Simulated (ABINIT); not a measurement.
# FeAs2 (Lollingite): G0W0 with ABINIT, start to end

Aim: the G0W0 gap of FeAs2 (Lollingite) on LDA, step by step.

Main program and level: ABINIT 10.8.3; LDA and many-body steps on it, plane waves.

**The experiments to reproduce.**

- Gap 200 meV: transport activation gap from resistivity above 200 K; electrical resistivity, thermal activation fit; bulk crystal (single crystal grown by chemical vapor transport) (“Highly Dispersive Electron Relaxation and Colossal Thermoelectricity in the Correlated Semiconductor FeSb2”, 2013, arxiv:1309.3048).

Most raw output is cut from this account.

**1. Set-up**

It takes space group Pnnm (No. 58, orthorhombic). Conventional cell: a = 5.301 Å, b = 5.986 Å, c = 2.882 Å, α = 90.00°, β = 90.00°, γ = 90.00°. Nearest to Fe lie 6 As at 2.36 to 2.39 Å. As has 3 Fe at 2.36 to 2.39 Å and 1 As at 2.49 Å nearest. Farther neighbours are not listed.

The cell and positions come from the Crystallography Open Database and are kept as given unless a step says otherwise.

**2. Ground state**

This step: ABINIT 10.8.3; DFT, LDA, plane waves, norm-conserving pseudopotentials.

The ground-state density comes first.

Input file run.abi:

```
acell 3*1.0 Angstrom
rprim 
  5.301200000000 0.000000000000 0.000000000000
  0.000000000000 5.985800000000 0.000000000000
  0.000000000000 0.000000000000 2.882200000000
ntypat 2
znucl 26 33
natom 6
typat 1 1 2 2 2 2
xred 
  0.000000000000 0.000000000000 -0.000000000000
  0.500000000000 0.500000000000 0.500000000000
  0.176300000000 0.362400000000 -0.000000000000
  0.823700000000 0.637600000000 -0.000000000000
  0.676300000000 0.137600000000 0.500000000000
  0.323700000000 0.862400000000 0.500000000000
pp_dirpath "pseudos"
pseudos "Fe.upf, As.upf"
ecut 65
ngkpt 4 4 6
nshiftk 1
shiftk 0 0 0
kptopt 1
chksymbreak 0
nband 69
occopt 1
tolvrs 1e-08
nstep 60
prtwf 0
optforces 0
optstress 0
indata_prefix "in"
outdata_prefix "out"
tmpdata_prefix "tmp"
```

On the command line:

```console
$ OMP_NUM_THREADS=1 mpirun -n 4 abinit run.abi > log
```

It took 17 min on 4 MPI ranks of Arm Neoverse V2, shared host; peak memory 1.1 GiB; 69 min of CPU time.

Numbers from this step:

| Item | Value |
| --- | --- |
| total energy | -40433.0344 eV |
| gap | 0.2389 eV |
| k of the valence top | 0, 0.5, 0.1667 |
| k of the conduction bottom | 0, 0, 0.3333 |
| least direct gap | 0.4503 eV |

The gap is indirect, with the least direct gap 0.21 eV higher.

**3. Empty states on the mesh, 2×2×4 mesh, 116 bands**

The sums over transitions need many empty states on a uniform mesh; this step solves for them.

Changes to run.abi since step 2:

```diff
@@ -19,3 +19,3 @@
 ecut 65
-ngkpt 4 4 6
+ngkpt 2 2 4
 nshiftk 1
@@ -24,9 +24,10 @@
 chksymbreak 0
-nband 69
-occopt 1
-tolvrs 1e-08
+iscf -2
+irdden 1
+istwfk *1
+nband 116
+nbdbuf 10
+tolwfr 1e-09
 nstep 60
-prtwf 0
-optforces 0
-optstress 0
+prtvol 0
 indata_prefix "in"
```

The job ended after 2.8 min (4 MPI ranks; peak memory 0.77 GiB; 11 min of CPU time).

This step gave:

* gap: 0.2727 eV
* k of the valence top: 0, 0.5, 0.25
* k of the conduction bottom: 0, 0, 0.25
* least direct gap: 0.5777 eV
* k points computed: 12
* lowest point of the top converged band, above the valence top: 25.31 eV

On this mesh the gap is 0.273 eV. The earlier step found 0.239 eV, so this mesh misses an edge.

**4. Screening, 2×2×4 mesh, 106 bands, screening to 98 eV**

The RPA dielectric matrix is built and inverted for each q.

This step: RPA screening on LDA, plane waves, norm-conserving pseudopotentials.

Changes to run.abi since step 3:

```diff
@@ -24,10 +24,11 @@
 chksymbreak 0
-iscf -2
-irdden 1
 istwfk *1
-nband 116
-nbdbuf 10
-tolwfr 1e-09
-nstep 60
-prtvol 0
+occopt 1
+irdwfk 1
+optdriver 3
+nband 106
+ecuteps 3.6
+inclvkb 2
+awtr 1
+symchi 1
 indata_prefix "in"
```

It took 3.5 min on 4 MPI ranks; peak memory 6.3 GiB.

This step gave:

```yaml
eps_infinity_with_local_fields_on_this_mesh_along_the_program_s_q_direction: 26.95
the_same_without_local_fields: 27.85
plasma_frequency: 43.24 eV
plane_waves_in_the_screening_matrix: 201
```

Local fields lower ε∞ by 3 %. On a Γ-centred mesh this coarse the value itself is usually too large, while a short band sum pulls it down.

**5. Self-energy, 2×2×4 mesh, 106 bands, screening to 98 eV**

The self-energy is evaluated for the states that the input lists, and the levels follow from it, in one-shot runs by the linearised quasiparticle equation.

This step: G0W0 on LDA, plane waves, norm-conserving pseudopotentials.

Changes to run.abi since step 4:

```diff
@@ -27,8 +27,21 @@
 irdwfk 1
-optdriver 3
+optdriver 4
 nband 106
+gwcalctyp 0
+ecutsigx 65
+symsigma 1
+nkptgw 4
+kptgw 
+  0.0000000000 0.5000000000 0.2500000000
+  0.0000000000 0.0000000000 0.2500000000
+  0.5000000000 0.5000000000 0.5000000000
+  0.0000000000 0.0000000000 0.0000000000
+bdgw 
+  61 64
+  61 64
+  61 64
+  61 64
 ecuteps 3.6
-inclvkb 2
-awtr 1
-symchi 1
+irdscr 1
+ppmodel 1
 indata_prefix "in"
```

It took 35 s on 4 MPI ranks; peak memory 6.2 GiB; 2.3 min of CPU time.

This step gave:

* G0W0 gap on the mesh: 0.4290 eV
* starting gap on the mesh: 0.2727 eV
* k of the valence top: 0, 0, 0
* k of the conduction bottom: 0, 0, 0.25
* Z at the valence top: 0.697
* Z at the conduction bottom: 0.718
* least direct G0W0 gap on the computed points: 0.7220 eV

The gap on the mesh goes from 0.27 eV to 0.43 eV, a correction of +0.16 eV. The start differs from the 0.24 eV found before because the two sample other k points.

Limits: finite bands, cutoff and mesh; no spin polarisation; d states lean on the start; no spin-orbit coupling; coarse k mesh. v1 is the top filled band, c1 the lowest empty one. The levels before and after the correction (eV, zero at the valence-band top of each column):

|  | conduction bottom | valence top |
| --- | --- | --- |
| Kohn-Sham | 0.27 | 0.00 |
| G0W0 | 0.43 | 0.00 |

|  | level | energy (eV) |
| --- | --- | --- |
| Kohn-Sham | (0 0 0.25) v2 | -0.562 |
| Kohn-Sham | (0 0 0.25) v1 | -0.399 |
| Kohn-Sham | (0 0 0.25) c1 | 0.273 |
| Kohn-Sham | (0 0 0.25) c2 | 1.027 |
| Kohn-Sham | Γ v2 | -0.111 |
| Kohn-Sham | Γ v1 | -0.031 |
| Kohn-Sham | Γ c1 | 1.614 |
| Kohn-Sham | Γ c2 | 2.490 |
| G0W0 | (0 0 0.25) v2 | -0.573 |
| G0W0 | (0 0 0.25) v1 | -0.293 |
| G0W0 | (0 0 0.25) c1 | 0.429 |
| G0W0 | (0 0 0.25) c2 | 1.129 |
| G0W0 | Γ v2 | -0.089 |
| G0W0 | Γ v1 | 0.000 |
| G0W0 | Γ c1 | 1.878 |
| G0W0 | Γ c2 | 2.627 |

**6. Where the time went**

Times are wall times on 4 MPI ranks of Arm Neoverse V2, shared host, good to a factor of about two.

| step | time | share | memory (GiB) |
| --- | --- | --- | --- |
| ground state | 17 min | 71 % | 1.1 |
| empty states on the mesh | 2.8 min | 12 % | 0.77 |
| screening | 3.5 min | 14 % | 6.3 |
| self-energy | 35 s | 2 % | 6.2 |

**7. Outcome**

| Property | Result |
| --- | --- |
| LDA gap | 0.24 eV, indirect |
| G0W0 gap on the mesh | 0.43 eV |
| G0W0 gap over the zone (rigid shift) | 0.40 eV |
| GW settings | 2×2×4 mesh, 106 bands, screening to 98 eV, Godby-Needs plasmon pole |
| known limits | not at the basis limit; mesh may overstate the screening; no spin polarisation; d states lean on the start; no spin-orbit coupling; coarse k mesh |

What this shows: G0W0 moves the gap on the mesh from 0.27 eV to 0.43 eV (+0.16 eV), with Z of 0.70 and 0.72 at the edges. The mesh misses the band edges by 0.03 eV in all; a rigid shift gives 0.40 eV for the zone. Local fields lower the RPA ε∞ on this mesh from 27.85 to 26.95; a Γ-centred mesh this coarse tends to raise both, most where the direct gap is narrow, while a short band sum lowers them. The dearest step here is «ground state». Against experiment, by G0W0@LDA: the gap of 0.40 eV lies +0.20 eV from the measured 200 meV (transport, 2013). The calculation has static nuclei and no excitons; a measured gap holds zero-point and thermal motion, which mostly lowers it. Bands and cutoff are finite, so the gap is not at the basis limit. The miss can reach some tenths of an eV and take either sign; the mesh is an error of its own. The 2×2×4 mesh is coarse for this cell, which bears on the long-range parts of exchange and screening. The RPA ε∞ on this mesh reaches over 25; with a narrow direct gap a coarse mesh can overstate it, and the correction is then too small. The runs have no spin polarisation. For a closed low-spin shell that is the natural state; where a d or f shell is open it is a constraint, and the gap is then not the crystal's own. With d states at the gap, one-shot GW leans hard on its start. The many-body steps are scalar-relativistic: spin-orbit coupling is not in them.

[Paths, hosts, dates, memory and timing lines, banners, echoed tables and standing remarks are left out of the program output.]

[Logs are printed without paths, hosts, clocks, repeated set-up lines and the standing remarks that a program may print on its own settings, such as how far it seeks lower states.]

[Runs of the session that timed out or met a known fault of the program may be left out.]

[Hosts, paths, dates, database ids (printed as entryN), source tags and the programs' standing remarks are cut or masked in the printed files.]

[G0W0 gaps are taken among the corrected bands and points alone; a level outside them can change the order at an edge.]

[Where the unnamed code stands beside ABINIT at settings called matched, ABINIT's density can come from a denser mesh and the files from another edition; pairs whose starting gaps differed by over 0.03 eV were left out, so agreement reads better than it is.]
